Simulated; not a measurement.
**H_i (bond centre, by P) (+1) in a 54-atom cell of BP (F-43m)**

Aim: the structure, spin and electronic states of H_i (bond centre, by P) in BP (F-43m) with charge +1. The model is a cell of 54 host atoms with 1 H put in.

Program: an electronic-structure code. Level of theory: plane-wave PAW DFT, r2SCAN; relaxation and single points of a defect supercell at fixed charge in a uniform background. Results are calculated unless marked as measured.

### Step 1. Set-up

The cell holds 55 atoms: 27 B, 27 P and 1 H. Cell: a = 9.623 Å, b = 9.623 Å, c = 9.623 Å, α = 60.0°, β = 60.0°, γ = 60.0°. It derives from BP (space group F-43m). Nearest the centre at fractional (0.292, 0.625, 0.625): H55 at 0.00 Å, B35 at 0.98 Å, P10 at 0.98 Å, P28 at 2.47 Å, P16 at 2.47 Å, P12 at 2.47 Å, B29 at 2.47 Å, B33 at 2.47 Å. The cell carries charge +1.

Coordinates:

```xyz
55
Lattice="0.0000 6.8048 6.8048 6.8048 0.0000 6.8048 6.8048 6.8048 0.0000" Properties=species:S:1:pos:R:3 pbc="T T T"
B     0.0000    0.0000    0.0000
P     3.4024    3.4024    3.4024
B     2.2683    2.2683    0.0000
P     5.6707    5.6707    3.4024
B     4.5365    4.5365    0.0000
P     7.9389    7.9389    3.4024
B     2.2683    0.0000    2.2683
P     5.6707    3.4024    5.6707
B     4.5365    2.2683    2.2683
P     7.9389    5.6707    5.6707
B     6.8048    4.5365    2.2683
P    10.2072    7.9389    5.6707
B     4.5365    0.0000    4.5365
P     7.9389    3.4024    7.9389
B     6.8048    2.2683    4.5365
P    10.2072    5.6707    7.9389
B     9.0731    4.5365    4.5365
P    12.4755    7.9389    7.9389
B     0.0000    2.2683    2.2683
P     3.4024    5.6707    5.6707
B     2.2683    4.5365    2.2683
P     5.6707    7.9389    5.6707
B     4.5365    6.8048    2.2683
P     7.9389   10.2072    5.6707
B     2.2683    2.2683    4.5365
P     5.6707    5.6707    7.9389
B     4.5365    4.5365    4.5365
P     7.9389    7.9389    7.9389
B     6.8048    6.8048    4.5365
P    10.2072   10.2072    7.9389
B     4.5365    2.2683    6.8048
P     7.9389    5.6707   10.2072
B     6.8048    4.5365    6.8048
P    10.2072    7.9389   10.2072
B     9.0731    6.8048    6.8048
P    12.4755   10.2072   10.2072
B     0.0000    4.5365    4.5365
P     3.4024    7.9389    7.9389
B     2.2683    6.8048    4.5365
P     5.6707   10.2072    7.9389
B     4.5365    9.0731    4.5365
P     7.9389   12.4755    7.9389
B     2.2683    4.5365    6.8048
P     5.6707    7.9389   10.2072
B     4.5365    6.8048    6.8048
P     7.9389   10.2072   10.2072
B     6.8048    9.0731    6.8048
P    10.2072   12.4755   10.2072
B     4.5365    4.5365    9.0731
P     7.9389    7.9389   12.4755
B     6.8048    6.8048    9.0731
P    10.2072   10.2072   12.4755
B     9.0731    9.0731    9.0731
P    12.4755   12.4755   12.4755
H     8.5060    6.2377    6.2377
```

Screening for the image-charge correction: ε∞ = 9.31, ε0 = 9.42, computed on the host (DFPT, PBEsol, on the r2SCAN cell), and a cell off the functional's own equilibrium shifts the ionic part.

The cell's shortest repeat is 9.6 Å.

### Step 2. Relaxation, r2SCAN

Each atom starts 0.05 Å or so off its site in a random direction: a symmetric start keeps its symmetry, and would miss off-centre moves and Jahn–Teller distortions. Forces are taken on a 2×2×2 shifted mesh. The cell holds 1 electron fewer than the neutral one, with a uniform background that keeps it neutral on the whole.

Input file qp1.relax/input.yaml:

```yaml
crystal:
  lattice:
    - [0.0, 2.26826757, 2.26826757]
    - [2.26826757, 0.0, 2.26826757]
    - [2.26826757, 2.26826757, 0.0]
  atoms:
    - { symbol: B, position: [0.0, 0.0, 0.0] }
    - { symbol: P, position: [0.75, 0.75, 0.75] }
  supercell: [3, 3, 3]
  defects: [{ interstitial: { symbol: H, position: [0.291667, 0.625, 0.625] } }]
total_charge: 1
basis:
  ecutwfc: 500
  xc_grid: 2
hamiltonian:
  xc: r2scan
kpoints:
  mp_grid: { grid: [2, 2, 2], shift: [0.5, 0.5, 0.5] }
scf:
  occupations: { method: fixed }
  max_iter: 60
output:
  forces: true
  charged_corrections: { epsilon: 9.31, static_epsilon: 9.42 }
relax:
  f_tol: 0.02
  max_steps: 80
  random_displacement: { amplitude: 0.05, seed: 5829 }
checkpoint:
  write: "../qp1.relax.run"
  compress: false
  write_wavefunctions: true
  write_every: 100000
```

Run with:

```console
$ dft run input.yaml --threads 4 --pin off --max-ram 7536MiB --backend cpu --events-out ev --progress --plain --runs-dir out
```

Numbers of over 12 decimals in the logs are rounded to 6 here.

What it wrote:

```text
[... repeated set-up lines and file paths are left out, and long positions are rounded to six places ...]
Engine: dft, aarch64-unknown-linux-gnu
Pseudopotentials: kind: paw
Pseudopotential: B, paw, valence charge 3, recommended cutoff 500 eV (meta_gga), B.paw
Pseudopotential: P, paw, valence charge 5, recommended cutoff 500 eV (meta_gga), P.paw
Pseudopotential: H, paw, valence charge 1, recommended cutoff 500 eV (meta_gga), H.paw
Functional definition: r2SCAN
  parameter k0 = 0.174
  parameter k1 = 0.065
  parameter a1 = 4.9479
  exchange = r2scan_x(k0 = k0, k1 = k1, a1 = a1)
  correlation = r2scan_c
Crystal: 55 atoms, lattice volume = 630.197 Å³
Basis set: ecut = 500 eV, 16049 PW (Γ), exchange–correlation on 144×144×144 points (8 copies of the dense FFT grid, shifted against one another)
Bands: 163, of which v1, the nominal top of the filled ones, is band 108 counted from 1 (107 counted from 0)
Symmetry: 1 space group operations
k-points: 4 of 8 (time reversal used)
Non-local potential: B, projectors of the file, l = 0: 2, l = 1: 2, l = 2: 1
Non-local potential: P, projectors of the file, l = 0: 2, l = 1: 2, l = 2: 2
Non-local potential: H, projectors of the file, l = 0: 2, l = 1: 1
PAW form: soft (Blöchl's): semilocal exchange-correlation on the pseudo side does not see the compensation charge
PAW frozen core: B, regenerated for the run's functional (the file was generated under x = pbe(κ = 0.804, μ = 0.219515), c = pbe(β = 0.066725))
PAW frozen core: P, regenerated for the run's functional (the file was generated under x = pbe(κ = 0.804, μ = 0.219515), c = pbe(β = 0.066725))
PAW one-centre angular grid: B, 302 points (default); XC on 160 Gauss nodes
PAW one-centre angular grid: P, 302 points (default); XC on 160 Gauss nodes
PAW one-centre angular grid: H, 302 points (default); XC on 160 Gauss nodes
Initial density: superposition of atomic densities (neutral atoms scaled as one to the charged cell's electrons: chi_scale 0, normalization atom), corrected by the library's trained network
Initial wavefunctions: pseudopotential atomic-orbital guess
Functional: x = r2scan, c = r2scan; τ floored in thin density (d = 2e-4 eV/Å³)
SCF iter   1: F=—  HF=-24766.150800 eV  |F-HF|=—  |Δ(HF+E_count)|=         —  Δρ=9.81e-3  dr2=1.55e0  dr2_τ=3.64e0  ethr=1.77e-3  ⟨swp⟩=6.0  Hψ=2322  notcnv=0  defer=204
preconditioner: auto → Resta (q_TF=auto, 2.282 Å⁻¹)  ε∞=4.5  [insulator: Δε(μ)=1.764 eV  Ē_g=11.570 eV  n_scr=136 (ndim 8)  ℏωp=21.7 eV  f_vac=0.000  ε∞_Penn≈4.5]
SCF iter   2: F=—  HF=-24766.626239 eV  |F-HF|=—  |Δ(HF+E_count)|=   4.75e-1  Δρ=5.56e-3  dr2=2.72e-1  dr2_τ=5.15e-3  ethr=7.15e-4  ⟨swp⟩=3.2  Hψ=1141  notcnv=0  defer=211
SCF iter   3: F=—  HF=-24766.560393 eV  |F-HF|=—  |Δ(HF+E_count)|=   6.58e-2  Δρ=1.46e-3  dr2=8.81e-3  dr2_τ=6.98e-4  ethr=1.26e-4  ⟨swp⟩=4.8  Hψ=925  notcnv=0  defer=212
SCF iter   4: F=—  HF=-24766.561257 eV  |F-HF|=—  |Δ(HF+E_count)|=   8.64e-4  Δρ=3.12e-4  dr2=4.65e-4  dr2_τ=2.57e-5  ethr=4.08e-6  ⟨swp⟩=3.0  Hψ=1099  notcnv=0  defer=212
SCF iter   5: F=—  HF=-24766.561374 eV  |F-HF|=—  |Δ(HF+E_count)|=   1.17e-4  Δρ=4.76e-5  dr2=1.71e-5  dr2_τ=1.15e-6  ethr=2.15e-7  ⟨swp⟩=2.0  Hψ=897  notcnv=0  defer=212
SCF iter   6: F=-24766.561380 eV  HF=-24766.561380 eV  |F-HF|=2.73e-7  |Δ(HF+E_count)|=   5.99e-6  Δρ=1.34e-5  dr2=1.41e-6  dr2_τ=1.01e-7  ethr=4.63e-9  ⟨swp⟩=5.0  Hψ=1972  notcnv=0
SCF 1 converged in 6 iterations: F = -24766.561380 eV  dr2 = 1.41e-6
  greatest PAW one-centre occupation: 0.788 electrons in one spin orbital (limit 2), on the P atom at site 9 (counted from 0), in its partial waves of l = 0
relax step   1: F+E_penalty+E_count = -24766.56137987 eV  Δ(F+E_penalty+E_count) = +0.000e0 eV  max|allowed force component| = 1.910e1 eV/Å  Δτ_max = 0.0000 Å  (6 SCF iters, dr2 threshold 1.00e-5 eV, accepted)
[... the SCF cycles and remarks between the steps are left out from here to the last step ...]
relax step   2: F+E_penalty+E_count = -24771.75512187 eV  Δ(F+E_penalty+E_count) = -5.194e0 eV  max|allowed force component| = 7.239e0 eV/Å  Δτ_max = 0.1489 Å  (5 SCF iters, dr2 threshold 1.00e-4 eV, accepted)
relax step   3: F+E_penalty+E_count = -24773.54933161 eV  Δ(F+E_penalty+E_count) = -1.794e0 eV  max|allowed force component| = 2.822e0 eV/Å  Δτ_max = 0.1594 Å  (5 SCF iters, dr2 threshold 1.00e-4 eV, accepted)
relax step   4: F+E_penalty+E_count = -24773.89513513 eV  Δ(F+E_penalty+E_count) = -3.458e-1 eV  max|allowed force component| = 4.218e-1 eV/Å  Δτ_max = 0.2000 Å  (5 SCF iters, dr2 threshold 1.00e-4 eV, accepted)
relax step   5: F+E_penalty+E_count = -24773.94659464 eV  Δ(F+E_penalty+E_count) = -5.146e-2 eV  max|allowed force component| = 1.960e-1 eV/Å  Δτ_max = 0.1644 Å  (5 SCF iters, dr2 threshold 1.11e-5 eV, accepted)
relax step   6: F+E_penalty+E_count = -24773.95702013 eV  Δ(F+E_penalty+E_count) = -1.043e-2 eV  max|allowed force component| = 2.115e-1 eV/Å  Δτ_max = 0.1170 Å  (5 SCF iters, dr2 threshold 2.40e-6 eV, accepted)
relax step   7: F+E_penalty+E_count = -24773.96159209 eV  Δ(F+E_penalty+E_count) = -4.572e-3 eV  max|allowed force component| = 6.812e-2 eV/Å  Δτ_max = 0.0589 Å  (4 SCF iters, dr2 threshold 9.66e-6 eV, accepted)
relax step   8: F+E_penalty+E_count = -24773.96194132 eV  Δ(F+E_penalty+E_count) = -3.492e-4 eV  max|allowed force component| = 1.045e-1 eV/Å  Δτ_max = 0.0689 Å  (5 SCF iters, dr2 threshold 4.81e-7 eV, accepted)
relax step   9: F+E_penalty+E_count = -24773.96272635 eV  Δ(F+E_penalty+E_count) = -7.850e-4 eV  max|allowed force component| = 5.829e-2 eV/Å  Δτ_max = 0.0290 Å  (4 SCF iters, dr2 threshold 1.13e-6 eV, accepted)
relax step  10: F+E_penalty+E_count = -24773.96327750 eV  Δ(F+E_penalty+E_count) = -5.512e-4 eV  max|allowed force component| = 1.783e-2 eV/Å  Δτ_max = 0.0544 Å  (5 SCF iters, dr2 threshold 1.06e-6 eV, accepted)
relax step  11: F+E_penalty+E_count = -24773.96327752 eV  Δ(F+E_penalty+E_count) = -1.319e-8 eV  max|allowed force component| = 1.782e-2 eV/Å  Δτ_max = 0.0000 Å  (2 SCF iters, accepted)
relax step  12: F+E_penalty+E_count = -24773.96344240 eV  Δ(F+E_penalty+E_count) = -1.649e-4 eV  max|allowed force component| = 4.605e-2 eV/Å  Δτ_max = 0.0608 Å  (5 SCF iters, accepted)
relax step  13: F+E_penalty+E_count = -24773.96359063 eV  Δ(F+E_penalty+E_count) = -1.482e-4 eV  max|allowed force component| = 2.304e-2 eV/Å  Δτ_max = 0.0036 Å  (3 SCF iters, dr2 threshold 2.12e-6 eV, accepted)
relax step  14: F+E_penalty+E_count = -24773.96364404 eV  Δ(F+E_penalty+E_count) = -5.341e-5 eV  max|allowed force component| = 1.845e-2 eV/Å  Δτ_max = 0.0149 Å  (4 SCF iters, accepted)
relax step  15: F+E_penalty+E_count = -24773.96370262 eV  Δ(F+E_penalty+E_count) = -5.858e-5 eV  max|allowed force component| = 7.272e-3 eV/Å  Δτ_max = 0.0171 Å  (5 SCF iters, accepted)
SCF iter   1: F=—  HF=-24773.963474 eV  |F-HF|=—  |Δ(HF+E_count)|=         —  Δρ=7.89e-4  dr2=1.86e-3  dr2_τ=3.04e-4  ethr=8.64e-6  ⟨swp⟩=6.0  Hψ=1344  notcnv=0  defer=212
SCF iter   2: F=—  HF=-24773.963913 eV  |F-HF|=—  |Δ(HF+E_count)|=   4.39e-4  Δρ=4.44e-4  dr2=5.80e-4  dr2_τ=1.41e-5  ethr=8.61e-7  ⟨swp⟩=2.0  Hψ=1070  notcnv=0  defer=212
SCF iter   3: F=—  HF=-24773.963963 eV  |F-HF|=—  |Δ(HF+E_count)|=   5.07e-5  Δρ=2.39e-5  dr2=2.56e-6  dr2_τ=1.49e-7  ethr=2.68e-7  ⟨swp⟩=2.0  Hψ=736  notcnv=0  defer=204
SCF iter   4: F=—  HF=-24773.963748 eV  |F-HF|=—  |Δ(HF+E_count)|=   2.15e-4  Δρ=8.02e-6  dr2=2.42e-7  dr2_τ=1.55e-8  ethr=4.63e-11  ⟨swp⟩=7.0  Hψ=2426  notcnv=0
SCF iter   5: F=-24773.963748 eV  HF=-24773.963748 eV  |F-HF|=3.91e-9  |Δ(HF+E_count)|=   2.71e-7  Δρ=1.11e-6  dr2=1.02e-8  dr2_τ=1.23e-9  ethr=4.63e-11  ⟨swp⟩=5.0  Hψ=1971  notcnv=0
SCF 16 converged in 5 iterations: F = -24773.963748 eV  dr2 = 1.02e-8
relax step  16: F+E_penalty+E_count = -24773.96374840 eV  Δ(F+E_penalty+E_count) = -4.578e-5 eV  max|allowed force component| = 5.819e-3 eV/Å  Δτ_max = 0.0378 Å  (5 SCF iters, accepted)
NSCF: frozen V_eff on 4 k-points
the band table was solved once a step of the walk had ended and its energy, with any forces and stress, was formed, with the checks that follow a solve (3744 applications of the Hamiltonian). They found nothing against the state; [...]
iter 1 solved again at ethr=4.77e-12 eV; its pass at ethr=3.10e-3 eV (dr2=1.03e-8 eV) is discarded
SCF iter   1: F=—  HF=-24773.963748 eV  |F-HF|=—  |Δ(HF+E_count)|=         —  Δρ=1.11e-6  dr2=1.03e-8  dr2_τ=1.24e-9  ethr=4.77e-12  ⟨swp⟩=1.0  Hψ=1820  notcnv=0
SCF iter   2: F=-24773.963748 eV  HF=-24773.963748 eV  |F-HF|=5.68e-10  |Δ(HF+E_count)|=  2.91e-11  Δρ=5.42e-7  dr2=1.44e-9  dr2_τ=6.44e-11  ethr=4.76e-12  ⟨swp⟩=3.0  Hψ=1424  notcnv=0
SCF 17 converged in 2 iterations: F = -24773.963748 eV  dr2 = 1.44e-9
NSCF: frozen V_eff on 4 k-points
the band table was solved once a step of the walk had ended and its energy, with any forces and stress, was formed, with the checks that follow a solve (2414 applications of the Hamiltonian). They found nothing against the state; [...]
SCF converged after 2 iterations
Free energy (F): -24773.963748 eV
Harris-Foulkes:  -24773.963748 eV  (|F-HF|=5.68e-10)
Internal energy: -24773.963748 eV  (E = F + TS)
E sigma→0 (E₀):  -24773.963748 eV
Fermi energy:    9.005666 eV
--- Per-component energies (eV) ---
  E_band       = 512.240447
  E_kinetic    = 3284.013837
  E_local      = -1817.004509  (includes V_loc(G=0)·N_el)
  E_nonlocal   = 1192.690650
  E_hartree    = 463.557226
  E_xc         = -2460.387987
  E_vxc        = -2920.646386  (∫ρ·V_xc dr)
  E_paw        = -17707.726261  (= ΣΔE_a)
  E_vpaw       = -287.263626  (= ΣTr[D̂ρ^β])
  E_aug_tail   = -0.000509  (compensation charges beyond the density's cutoff)
  E_vtau       = 133.336533  (kinetic-family band-sum trace: ∫τ·v_τ [+ j·A + Jᵃ·Aᵃ] dr)
  E_ewald      = -7726.155521
  E_core_change = -2.950674  (= ΣΔE_core)
  E_smearing   = -0.000000  (= −TS)
  E_closure    = 0.000000  (closes the sum)
  E_deformation_potential = 16.307025  (in the stress; not in F)
  Σ components = -24773.963748   (vs F -24773.963748, Δ=0.00e0)
--- Forces (eV/Å), atoms counted from 1 ---
  atom   1  B     -0.00021805     0.00094991     0.00069132
  atom   2  P     -0.00045255     0.00011716    -0.00087753
  [... 7 atoms left out ...]
  atom  10  P      0.00302724     0.00276164     0.00393764
  [... 1 atom left out ...]
  atom  12  P     -0.00526644    -0.00472278     0.00149207
  [... 3 atoms left out ...]
  atom  16  P     -0.00339843     0.00167262    -0.00355877
  atom  17  B      0.00293838    -0.00086420    -0.00019690
  [... 10 atoms left out ...]
  atom  28  P      0.00096074     0.00281688     0.00225932
  atom  29  B     -0.00010541     0.00083989     0.00161618
  [... 3 atoms left out ...]
  atom  33  B      0.00137202     0.00265651    -0.00056002
  [... 1 atom left out ...]
  atom  35  B     -0.00054399     0.00064450     0.00148566
  [... 15 atoms left out ...]
  atom  51  B     -0.00002406     0.00029431    -0.00082002
  [... 3 atoms left out ...]
  atom  55  H      0.00580062     0.00007326    -0.00091067
  max |Σ_I F_I| component: 3.91e-3 eV/Å
--- Charged-cell corrections in eV (Makov–Payne, q = +1.000 e, ε = 9.420) ---
  F (periodic)     = -24773.963748  (uncorrected; the corrections below are reported, never added to it)
  E_corr1          = +0.257485  (monopole, q²α_M/2εL)
  F Makov-Payne    = -24773.706264  (F + E_corr1; no measured alignment; for a localised charge, not one spread in a band: unchecked)
  no potential alignment in this run, which stands beside a crystal: run the host's input off dft write-host-input, and read the two finished runs by dft place-levels (neither reads a slab, a wire or a sheet, whose cell leaves a vacuum)
--- Band table (eV) ---
  k-point 0: bands = ["-6.9916", "-5.9983", "-5.5428", "-5.2075", [... 155 left out ...] "15.6430", "15.7881", "15.8118", "16.5146"]
  k-point 1: bands = ["-6.7033", "-6.2469", "-5.9783", "-5.5904", [... 155 left out ...] "15.7095", "15.7519", "15.8692", "15.9075"]
  [... further k-points left out ...]
--- Relaxed structure (16 steps of the walk, 16 accepted, 0 SCFs on fresh bases) ---
  F+E_penalty+E_count = -24773.96374840 eV   max|allowed force component| = 5.819e-3 eV/Å
  atoms:
    - { symbol: B, position: [-0.001495, 0.001076, -0.000324] }
    - { symbol: P, position: [0.248051, 0.250027, 0.248659] }
    [... 7 atoms left out ...]
    - { symbol: P, position: [0.235609, 0.571973, 0.570612] }
    [... 1 atom left out ...]
    - { symbol: P, position: [0.247628, 0.582798, 0.921029] }
    [... 3 atoms left out ...]
    - { symbol: P, position: [0.247651, 0.922516, 0.581480] }
    - { symbol: B, position: [-0.005501, 0.670416, 0.668996] }
    [... 10 atoms left out ...]
    - { symbol: P, position: [0.591547, 0.585158, 0.583775] }
    - { symbol: B, position: [0.331020, 0.328044, 0.666347] }
    [... 3 atoms left out ...]
    - { symbol: B, position: [0.330963, 0.667672, 0.326539] }
    [... 1 atom left out ...]
    - { symbol: B, position: [0.343511, 0.679931, 0.678506] }
    [... 15 atoms left out ...]
    - { symbol: B, position: [0.664260, 0.668756, 0.333850] }
    [... 3 atoms left out ...]
    - { symbol: H, position: [0.358798, 0.599450, 0.595543] }
```

The job ended after 5.4 min (4 threads of Arm Neoverse V1, shared host; peak memory 3 GiB).

Relaxation path:

| step | energy less that of the first step (eV) | largest force component (eV/Å) |
| --- | --- | --- |
| 1 | 0.0000 | 19.1019 |
| 2 | -5.1937 | 7.2390 |
| 3 | -6.9880 | 2.8222 |
| 4 | -7.3338 | 0.4218 |
| 5 | -7.3852 | 0.1960 |
| 6 | -7.3956 | 0.2115 |
| 7 | -7.4002 | 0.0681 |
| 8 | -7.4006 | 0.1045 |
| 9 | -7.4013 | 0.0583 |
| 10 | -7.4019 | 0.0178 |
| 11 | -7.4019 | 0.0178 |
| 12 | -7.4021 | 0.0461 |
| 13 | -7.4022 | 0.0230 |
| 14 | -7.4023 | 0.0184 |
| 15 | -7.4023 | 0.0073 |
| 16 | -7.4024 | 0.0058 |

The atoms that moved most (Å, from the sites as typed, ahead of the random displacement, the mean shift of all atoms taken out):

| atom | dx | dy | dz | length |
| --- | --- | --- | --- | --- |
| H55 | -0.372 | 0.264 | 0.281 | 0.536 |
| P10 | -0.161 | -0.177 | -0.177 | 0.298 |
| B35 | 0.173 | 0.158 | 0.158 | 0.282 |
| P28 | 0.018 | 0.067 | 0.066 | 0.096 |
| B33 | -0.037 | -0.054 | -0.011 | 0.067 |
| B29 | -0.036 | -0.010 | -0.054 | 0.065 |
| B53 | 0.035 | 0.037 | 0.037 | 0.064 |
| B17 | 0.044 | -0.014 | -0.014 | 0.048 |

The largest force component ends at 0.0058 eV/Å, within the tolerance of 0.02 eV/Å. The energy fell by 7.40 eV, counted from the randomly displaced start.

Neighbours of H55 at the end:

| atom | distance (Å) |
| --- | --- |
| B35 | 1.283 |
| P10 | 1.481 |
| P28 | 2.122 |
| B33 | 2.454 |
| B29 | 2.469 |
| P16 | 2.688 |
| P12 | 2.702 |
| B51 | 2.882 |
| B47 | 2.896 |

(Part 1 of 3 ends here.)

[Logs are printed without paths, hosts, clocks, repeated set-up lines and the standing remarks that a program may print on its own settings, such as how far it seeks lower states.]

[Hosts, paths, dates, database ids (printed as entryN), source tags and the programs' standing remarks are cut or masked in the printed files.]

[A defect's name tells the site on which it was built; relaxed atoms can leave that site.]

[For some hosts the program warned that the k-mesh of the response run may be too coarse for force constants and the static dielectric constant; such warnings are not shown here.]
